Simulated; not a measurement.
**InP: band edges against volume**

How do the gap and the masses of InP follow its volume? The cell was relaxed beforehand at this level; its volume lies 2.3 % over that of the starting entry.

Calculated with an electronic-structure code; DFT r2SCAN, spin-orbit coupling, plane waves, PAW; PAW set soft_1.

Most raw output is cut from this account.

The database entry behind the starting cell differs from later determinations by our own check (0.1 to 0.3 % short, probably kX units), so it need not match the best structure at ambient conditions.

**1. Starting point**

Symmetry: F-43m, No. 216, cubic system. The conventional cell has a = 5.906 Å, b = 5.906 Å, c = 5.906 Å, α = 90.00°, β = 90.00°, γ = 90.00°. Nearest to In lie 4 P at 2.56 Å. Nearest to P lie 4 In at 2.56 Å. Farther neighbours are not listed.

**2. Tighter thresholds**

The runs that follow take small differences, which need a base closer to rest than an ordinary relaxation gives.

File input.yaml:

```yaml
crystal:
  lattice:
    - [0.0, 2.9529188125, 2.9529188125]
    - [2.9529188125, 0.0, 2.9529188125]
    - [2.9529188125, 2.9529188125, 0.0]
  atoms:
    - { symbol: In, position: [0.0, 0.0, 0.0] }
    - { symbol: P, position: [0.75, 0.75, 0.75] }
kpoints:
  mp_grid: { grid: [6, 6, 6] }
hamiltonian:
  xc: r2scan
  pseudopotentials: { kind: paw_fr, paw: { folder: soft_1 } }
scf:
  occupations: { method: fixed }
output:
  forces: true
  stress: true
  eigenvalues: true
magnetization:
  noncollinear: true
  spin_orbit: true
relax:
  adjacent_minimum: "off"
  f_tol: 0.001
  max_steps: 60
  cell: { stress_tol: 0.01 }
```

Launch:

```bash
$ dft run input.yaml --threads 4 --pin off --max-ram 9216MiB --backend cpu --events-out ev --progress --plain --runs-dir out
```

Run time: 13 s. Hardware: 4 threads of Intel Xeon at 2.70GHz, shared host; peak memory 0.62 GiB; 44 s of CPU time.

Little changed from the start: no atom moved by 0.005 Å and no cell edge by 0.1 %.

Numbers from this step:

| Quantity | Value |
| --- | --- |
| free energy | -6361.9253 eV |
| pressure | 0.002808 GPa |
| energy per atom | -3180.9626 eV |
| volume per atom | 25.74 Å³/atom |
| VBM k | 0, 0, 0 |
| CBM k | 0, 0, 0 |
| gap on the ground-state mesh | 1.001 eV |
| direct gap on the ground-state mesh | 1.001 eV |

**3. Cell, V/V0 = 1**

A self-consistent run at this geometry gives its density, potential and energy.

The unstrained member of the series.

input.yaml, the sections that differ from step 2:

```yaml
crystal:
  lattice:
    - [0.0, 2.9527121374, 2.9527121374]
    - [2.9527121374, 0.0, 2.9527121374]
    - [2.9527121374, 2.9527121374, 0.0]
  atoms:
    - { symbol: In, position: [0.0, 0.0, 0.0] }
    - { symbol: P, position: [0.75, 0.75, 0.75] }
scf:
  occupations: { method: gaussian, width: 0.02 }
# kpoints, hamiltonian, output, magnetization: as in step 2
# relax: removed
```

It took 3.7 s on 4 threads; peak memory 0.62 GiB.

The pressure is 0.00 GPa.

The run ends at a pressure of 0.00 GPa.

**4. Band edges, V/V0 = 1**

Central differences along 13 directions give the curvature at each extremum. Two step lengths are used, which the caption names.

input.yaml, the sections that differ from step 3:

```yaml
scf:
  occupations: { method: gaussian, width: 0.01 }
  n_extra_bands: 16
output:
  eigenvalues: true
  eigenstates:
    kpoints:
      - [0.0, 0.0, 0.0]
      - [0.0, 0.00375951, 0.00375951]
      - [0.00375951, 0.0, 0.00375951]
      - [0.00375951, 0.00375951, 0.0]
      - [0.002658375, 0.002658375, 0.00531675]
      - [-0.002658375, 0.002658375, 0.0]
      - [0.002658375, 0.00531675, 0.002658375]
      - [-0.002658375, 0.0, 0.002658375]
      [... 151 more points cut here ...]
checkpoint:
  read: start.run
  write: ck
  compress: false
  write_wavefunctions: false
  write_every: 100000
# crystal, kpoints, hamiltonian, magnetization: as in step 3
```

Run time: 20 s. Hardware: 4 threads; peak memory 0.74 GiB.

Principal masses from central differences at 0.008 and 0.03 1/Å; none where several bands meet, where no mass tensor could be fitted or where the gap at the point is too small for a parabola. Band extrema:

| band | point | k1 | k2 | k3 | valleys in the zone | degeneracy | E - E_VBM (eV) | direct gap there (eV) | m1 (m_e) | m2 (m_e) | m3 (m_e) | DOS mass of one valley (m_e) | conductivity mass (m_e) | non-parabolicity (1/eV) |
| --- | --- | --- | --- | --- | --- | --- | --- | --- | --- | --- | --- | --- | --- | --- |
| conduction | Γ | 0 | 0 | 0 | 1 | 2 | 1.001 | 1.001 | 0.0734 | 0.0734 | 0.0734 | 0.0734 | 0.0734 | 1.1 |
| conduction | L | 0 | 0 | -0.5 | 4 | 2 | 1.766 | 2.721 | 0.145 | 0.145 | 2.07 | 0.352 | 0.21 | - |
| valence | Γ | 0 | 0 | 0 | 1 | 4 | 0 | 1.001 | - | - | - | - | - | - |

The gap is 1.001 eV.

**5. Cell, V/V0 = 0.98**

The volume is imposed; shape and ions relax where symmetry leaves them free.

The cell differs from the one that the last finished run ended in (a 4.176 → 4.148 Å, b 4.176 → 4.148 Å, c 4.176 → 4.148 Å).

input.yaml, the sections that differ from step 4:

```yaml
crystal:
  lattice:
    - [0.0, 2.9328946803, 2.9328946803]
    - [2.9328946803, 0.0, 2.9328946803]
    - [2.9328946803, 2.9328946803, 0.0]
  atoms:
    - { symbol: In, position: [0.0, 0.0, 0.0] }
    - { symbol: P, position: [0.75, 0.75, 0.75] }
scf:
  occupations: { method: gaussian, width: 0.02 }
output:
  forces: true
  stress: true
  eigenvalues: true
# kpoints, hamiltonian, magnetization: as in step 4
# checkpoint: removed
```

Run time: 4.5 s. Hardware: 4 threads; peak memory 0.61 GiB; 14 s of CPU time.

The pressure is 1.45 GPa.

The run ends at a pressure of 1.45 GPa.

**6. Band edges, V/V0 = 0.98**

input.yaml, the sections that differ from step 5:

```yaml
scf:
  occupations: { method: gaussian, width: 0.01 }
  n_extra_bands: 16
output:
  eigenvalues: true
  eigenstates:
    kpoints:
      - [0.0, 0.0, 0.0]
      - [0.0, 0.003734277, 0.003734277]
      - [0.003734277, 0.0, 0.003734277]
      - [0.003734277, 0.003734277, 0.0]
      - [0.002640533, 0.002640533, 0.005281066]
      - [-0.002640533, 0.002640533, 0.0]
      - [0.002640533, 0.005281066, 0.002640533]
      - [-0.002640533, 0.0, 0.002640533]
      [... 98 more points cut here ...]
checkpoint:
  read: start.run
  write: ck
  compress: false
  write_wavefunctions: false
  write_every: 100000
# crystal, kpoints, hamiltonian, magnetization: as in step 5
```

Run time: 16 s. Hardware: 4 threads; peak memory 0.64 GiB; 62 s of CPU time.

Principal masses from central differences at 0.008 and 0.03 1/Å; none where several bands meet, where no mass tensor could be fitted or where the gap at the point is too small for a parabola. Band extrema:

| band | point | k1 | k2 | k3 | valleys in the zone | degeneracy | E - E_VBM (eV) | direct gap there (eV) | m1 (m_e) | m2 (m_e) | m3 (m_e) | DOS mass of one valley (m_e) | conductivity mass (m_e) | non-parabolicity (1/eV) |
| --- | --- | --- | --- | --- | --- | --- | --- | --- | --- | --- | --- | --- | --- | --- |
| conduction | Γ | 0 | 0 | 0 | 1 | 2 | 1.119 | 1.119 | 0.0805 | 0.0805 | 0.0805 | 0.0805 | 0.0805 | 0.99 |
| valence | Γ | 0 | 0 | 0 | 1 | 4 | 0 | 1.119 | - | - | - | - | - | - |

The gap is 1.119 eV, +118 meV against the first member of the series.

**7. Cell, V/V0 = 1.02**

The cell differs from the one that the last finished run ended in (a 4.148 → 4.203 Å, b 4.148 → 4.203 Å, c 4.148 → 4.203 Å).

input.yaml, the sections that differ from step 6:

```yaml
crystal:
  lattice:
    - [0.0, 2.9722670923, 2.9722670923]
    - [2.9722670923, 0.0, 2.9722670923]
    - [2.9722670923, 2.9722670923, 0.0]
  atoms:
    - { symbol: In, position: [0.0, 0.0, 0.0] }
    - { symbol: P, position: [0.75, 0.75, 0.75] }
scf:
  occupations: { method: gaussian, width: 0.02 }
output:
  forces: true
  stress: true
  eigenvalues: true
# kpoints, hamiltonian, magnetization: as in step 6
# checkpoint: removed
```

Wall time 3.8 s (4 threads); peak memory 0.62 GiB; 12 s of CPU time.

The pressure is -1.30 GPa.

The run ends at a pressure of -1.30 GPa.

**8. Band edges, V/V0 = 1.02**

input.yaml, the sections that differ from step 7:

```yaml
scf:
  occupations: { method: gaussian, width: 0.01 }
  n_extra_bands: 16
output:
  eigenvalues: true
  eigenstates:
    kpoints:
      - [0.0, 0.0, 0.0]
      - [0.0, 0.003784408, 0.003784408]
      - [0.003784408, 0.0, 0.003784408]
      - [0.003784408, 0.003784408, 0.0]
      - [0.002675981, 0.002675981, 0.005351961]
      - [-0.002675981, 0.002675981, 0.0]
      - [0.002675981, 0.005351961, 0.002675981]
      - [-0.002675981, 0.0, 0.002675981]
      [... 98 more points cut here ...]
checkpoint:
  read: start.run
  write: ck
  compress: false
  write_wavefunctions: false
  write_every: 100000
# crystal, kpoints, hamiltonian, magnetization: as in step 7
```

Wall time 15 s (4 threads); peak memory 0.66 GiB; 59 s of CPU time.

Principal masses from central differences at 0.008 and 0.03 1/Å; none where several bands meet, where no mass tensor could be fitted or where the gap at the point is too small for a parabola. Band extrema:

| band | point | k1 | k2 | k3 | valleys in the zone | degeneracy | E - E_VBM (eV) | direct gap there (eV) | m1 (m_e) | m2 (m_e) | m3 (m_e) | DOS mass of one valley (m_e) | conductivity mass (m_e) | non-parabolicity (1/eV) |
| --- | --- | --- | --- | --- | --- | --- | --- | --- | --- | --- | --- | --- | --- | --- |
| conduction | Γ | 0 | 0 | 0 | 1 | 2 | 0.8852 | 0.8852 | 0.0661 | 0.0661 | 0.0661 | 0.0661 | 0.0661 | 1.2 |
| valence | Γ | 0 | 0 | 0 | 1 | 4 | 0 | 0.8852 | - | - | - | - | - | - |

The gap is 0.885 eV, -116 meV against the first member of the series.

**9. Cell, V/V0 = 0.96**

The cell differs from the one that the last finished run ended in (a 4.203 → 4.119 Å, b 4.203 → 4.119 Å, c 4.203 → 4.119 Å).

input.yaml, the sections that differ from step 8:

```yaml
crystal:
  lattice:
    - [0.0, 2.9128057301, 2.9128057301]
    - [2.9128057301, 0.0, 2.9128057301]
    - [2.9128057301, 2.9128057301, 0.0]
  atoms:
    - { symbol: In, position: [0.0, 0.0, 0.0] }
    - { symbol: P, position: [0.75, 0.75, 0.75] }
scf:
  occupations: { method: gaussian, width: 0.02 }
output:
  forces: true
  stress: true
  eigenvalues: true
# kpoints, hamiltonian, magnetization: as in step 8
# checkpoint: removed
```

The job ended after 4.2 s (4 threads; peak memory 0.61 GiB; 13 s of CPU time).

The pressure is 3.08 GPa.

The run ends at a pressure of 3.08 GPa.

**10. Band edges, V/V0 = 0.96**

input.yaml, the sections that differ from step 9:

```yaml
scf:
  occupations: { method: gaussian, width: 0.01 }
  n_extra_bands: 16
output:
  eigenvalues: true
  eigenstates:
    kpoints:
      - [0.0, 0.0, 0.0]
      - [0.0, 0.003708699, 0.003708699]
      - [0.003708699, 0.0, 0.003708699]
      - [0.003708699, 0.003708699, 0.0]
      - [0.002622447, 0.002622447, 0.005244893]
      - [-0.002622447, 0.002622447, 0.0]
      - [0.002622447, 0.005244893, 0.002622447]
      - [-0.002622447, 0.0, 0.002622447]
      [... 98 more points cut here ...]
checkpoint:
  read: start.run
  write: ck
  compress: false
  write_wavefunctions: false
  write_every: 100000
# crystal, kpoints, hamiltonian, magnetization: as in step 9
```

It took 17 s on 4 threads; peak memory 0.64 GiB.

Principal masses from central differences at 0.008 and 0.03 1/Å; none where several bands meet, where no mass tensor could be fitted or where the gap at the point is too small for a parabola. Band extrema:

| band | point | k1 | k2 | k3 | valleys in the zone | degeneracy | E - E_VBM (eV) | direct gap there (eV) | m1 (m_e) | m2 (m_e) | m3 (m_e) | DOS mass of one valley (m_e) | conductivity mass (m_e) | non-parabolicity (1/eV) |
| --- | --- | --- | --- | --- | --- | --- | --- | --- | --- | --- | --- | --- | --- | --- |
| conduction | Γ | 0 | 0 | 0 | 1 | 2 | 1.238 | 1.238 | 0.0876 | 0.0876 | 0.0876 | 0.0876 | 0.0876 | 0.92 |
| valence | Γ | 0 | 0 | 0 | 1 | 4 | 0 | 1.238 | - | - | - | - | - | - |

The gap is 1.238 eV, +237 meV against the first member of the series.

**11. Cell, V/V0 = 1.04**

The cell differs from the one that the last finished run ended in (a 4.119 → 4.231 Å, b 4.119 → 4.231 Å, c 4.119 → 4.231 Å).

input.yaml, the sections that differ from step 10:

```yaml
crystal:
  lattice:
    - [0.0, 2.9915680687, 2.9915680687]
    - [2.9915680687, 0.0, 2.9915680687]
    - [2.9915680687, 2.9915680687, 0.0]
  atoms:
    - { symbol: In, position: [0.0, 0.0, 0.0] }
    - { symbol: P, position: [0.75, 0.75, 0.75] }
scf:
  occupations: { method: gaussian, width: 0.02 }
output:
  forces: true
  stress: true
  eigenvalues: true
# kpoints, hamiltonian, magnetization: as in step 10
# checkpoint: removed
```

The job ended after 5.5 s (4 threads; peak memory 0.63 GiB).

The pressure is -2.46 GPa.

The run ends at a pressure of -2.46 GPa.

**12. Band edges, V/V0 = 1.04**

input.yaml, the sections that differ from step 11:

```yaml
scf:
  occupations: { method: gaussian, width: 0.01 }
  n_extra_bands: 16
output:
  eigenvalues: true
  eigenstates:
    kpoints:
      - [0.0, 0.0, 0.0]
      - [0.0, 0.003808983, 0.003808983]
      - [0.003808983, 0.0, 0.003808983]
      - [0.003808983, 0.003808983, 0.0]
      - [0.002693358, 0.002693358, 0.005386715]
      - [-0.002693358, 0.002693358, 0.0]
      - [0.002693358, 0.005386715, 0.002693358]
      - [-0.002693358, 0.0, 0.002693358]
      [... 98 more points cut here ...]
checkpoint:
  read: start.run
  write: ck
  compress: false
  write_wavefunctions: false
  write_every: 100000
# crystal, kpoints, hamiltonian, magnetization: as in step 11
```

It took 16 s on 4 threads; peak memory 0.67 GiB; 59 s of CPU time.

Principal masses from central differences at 0.008 and 0.03 1/Å; none where several bands meet, where no mass tensor could be fitted or where the gap at the point is too small for a parabola. Band extrema:

| band | point | k1 | k2 | k3 | valleys in the zone | degeneracy | E - E_VBM (eV) | direct gap there (eV) | m1 (m_e) | m2 (m_e) | m3 (m_e) | DOS mass of one valley (m_e) | conductivity mass (m_e) | non-parabolicity (1/eV) |
| --- | --- | --- | --- | --- | --- | --- | --- | --- | --- | --- | --- | --- | --- | --- |
| conduction | Γ | 0 | 0 | 0 | 1 | 2 | 0.7717 | 0.7717 | 0.0589 | 0.0589 | 0.0589 | 0.0589 | 0.0589 | 1.3 |
| valence | Γ | 0 | 0 | 0 | 1 | 4 | 0 | 0.7717 | - | - | - | - | - | - |

The gap is 0.772 eV, -229 meV against the first member of the series.

**13. Cell, V/V0 = 0.94**

The cell differs from the one that the last finished run ended in (a 4.231 → 4.091 Å, b 4.231 → 4.091 Å, c 4.231 → 4.091 Å).

input.yaml, the sections that differ from step 12:

```yaml
crystal:
  lattice:
    - [0.0, 2.8924357928, 2.8924357928]
    - [2.8924357928, 0.0, 2.8924357928]
    - [2.8924357928, 2.8924357928, 0.0]
  atoms:
    - { symbol: In, position: [0.0, 0.0, 0.0] }
    - { symbol: P, position: [0.75, 0.75, 0.75] }
scf:
  occupations: { method: gaussian, width: 0.02 }
output:
  forces: true
  stress: true
  eigenvalues: true
# kpoints, hamiltonian, magnetization: as in step 12
# checkpoint: removed
```

Run time: 3.9 s. Hardware: 4 threads; peak memory 0.59 GiB.

The pressure is 4.89 GPa.

The run ends at a pressure of 4.89 GPa.

**14. Band edges, V/V0 = 0.94**

input.yaml, the sections that differ from step 13:

```yaml
scf:
  occupations: { method: gaussian, width: 0.01 }
  n_extra_bands: 16
output:
  eigenvalues: true
  eigenstates:
    kpoints:
      - [0.0, 0.0, 0.0]
      - [0.0, 0.003682764, 0.003682764]
      - [0.003682764, 0.0, 0.003682764]
      - [0.003682764, 0.003682764, 0.0]
      - [0.002604107, 0.002604107, 0.005208214]
      - [-0.002604107, 0.002604107, 0.0]
      - [0.002604107, 0.005208214, 0.002604107]
      - [-0.002604107, 0.0, 0.002604107]
      [... 98 more points cut here ...]
checkpoint:
  read: start.run
  write: ck
  compress: false
  write_wavefunctions: false
  write_every: 100000
# crystal, kpoints, hamiltonian, magnetization: as in step 13
```

It took 16 s on 4 threads; peak memory 0.62 GiB; 59 s of CPU time.

Principal masses from central differences at 0.008 and 0.03 1/Å; none where several bands meet, where no mass tensor could be fitted or where the gap at the point is too small for a parabola. Band extrema:

| band | point | k1 | k2 | k3 | valleys in the zone | degeneracy | E - E_VBM (eV) | direct gap there (eV) | m1 (m_e) | m2 (m_e) | m3 (m_e) | DOS mass of one valley (m_e) | conductivity mass (m_e) | non-parabolicity (1/eV) |
| --- | --- | --- | --- | --- | --- | --- | --- | --- | --- | --- | --- | --- | --- | --- |
| conduction | Γ | 0 | 0 | 0 | 1 | 2 | 1.36 | 1.36 | 0.0947 | 0.0947 | 0.0947 | 0.0947 | 0.0947 | 0.86 |
| valence | Γ | 0 | 0 | 0 | 1 | 4 | 0 | 1.36 | - | - | - | - | - | - |

The gap is 1.360 eV, +359 meV against the first member of the series.

**15. Cell, V/V0 = 1.06**

The cell differs from the one that the last finished run ended in (a 4.091 → 4.258 Å, b 4.091 → 4.258 Å, c 4.091 → 4.258 Å).

input.yaml, the sections that differ from step 14:

```yaml
crystal:
  lattice:
    - [0.0, 3.0106231562, 3.0106231562]
    - [3.0106231562, 0.0, 3.0106231562]
    - [3.0106231562, 3.0106231562, 0.0]
  atoms:
    - { symbol: In, position: [0.0, 0.0, 0.0] }
    - { symbol: P, position: [0.75, 0.75, 0.75] }
scf:
  occupations: { method: gaussian, width: 0.02 }
output:
  forces: true
  stress: true
  eigenvalues: true
# kpoints, hamiltonian, magnetization: as in step 14
# checkpoint: removed
```

It took 4.5 s on 4 threads; peak memory 0.63 GiB.

The pressure is -3.50 GPa.

The run ends at a pressure of -3.50 GPa.

**16. Band edges, V/V0 = 1.06**

input.yaml, the sections that differ from step 15:

```yaml
scf:
  occupations: { method: gaussian, width: 0.01 }
  n_extra_bands: 16
output:
  eigenvalues: true
  eigenstates:
    kpoints:
      - [0.0, 0.0, 0.0]
      - [0.0, 0.003833244, 0.003833244]
      - [0.003833244, 0.0, 0.003833244]
      - [0.003833244, 0.003833244, 0.0]
      - [0.002710513, 0.002710513, 0.005421026]
      - [-0.002710513, 0.002710513, 0.0]
      - [0.002710513, 0.005421026, 0.002710513]
      - [-0.002710513, 0.0, 0.002710513]
      [... 98 more points cut here ...]
checkpoint:
  read: start.run
  write: ck
  compress: false
  write_wavefunctions: false
  write_every: 100000
# crystal, kpoints, hamiltonian, magnetization: as in step 15
```

It took 17 s on 4 threads; peak memory 0.67 GiB; 62 s of CPU time.

Principal masses from central differences at 0.008 and 0.03 1/Å; none where several bands meet, where no mass tensor could be fitted or where the gap at the point is too small for a parabola. Band extrema:

| band | point | k1 | k2 | k3 | valleys in the zone | degeneracy | E - E_VBM (eV) | direct gap there (eV) | m1 (m_e) | m2 (m_e) | m3 (m_e) | DOS mass of one valley (m_e) | conductivity mass (m_e) | non-parabolicity (1/eV) |
| --- | --- | --- | --- | --- | --- | --- | --- | --- | --- | --- | --- | --- | --- | --- |
| conduction | Γ | 0 | 0 | 0 | 1 | 2 | 0.6605 | 0.6605 | 0.0516 | 0.0516 | 0.0516 | 0.0516 | 0.0516 | 1.5 |
| valence | Γ | 0 | 0 | 0 | 1 | 4 | 0 | 0.6605 | - | - | - | - | - | - |

The gap is 0.660 eV, -340 meV against the first member of the series.

**17. Cell, V/V0 = 0.91**

The cell differs from the one that the last finished run ended in (a 4.258 → 4.047 Å, b 4.258 → 4.047 Å, c 4.258 → 4.047 Å).

input.yaml, the sections that differ from step 16:

```yaml
crystal:
  lattice:
    - [0.0, 2.861331922, 2.861331922]
    - [2.861331922, 0.0, 2.861331922]
    - [2.861331922, 2.861331922, 0.0]
  atoms:
    - { symbol: In, position: [0.0, 0.0, 0.0] }
    - { symbol: P, position: [0.75, 0.75, 0.75] }
scf:
  occupations: { method: gaussian, width: 0.02 }
output:
  forces: true
  stress: true
  eigenvalues: true
# kpoints, hamiltonian, magnetization: as in step 16
# checkpoint: removed
```

Run time: 3.8 s. Hardware: 4 threads; peak memory 0.59 GiB.

The pressure is 8.01 GPa.

The run ends at a pressure of 8.01 GPa.

(Continued in part 2 of 2.)

[Launcher and loader lines and one remark on files are left out of these logs.]

[Logs are printed without paths, hosts, clocks, repeated set-up lines and the standing remarks that a program may print on its own settings, such as how far it seeks lower states.]

[Hosts, paths, dates, database ids (printed as entryN), source tags and the programs' standing remarks are cut or masked in the printed files.]
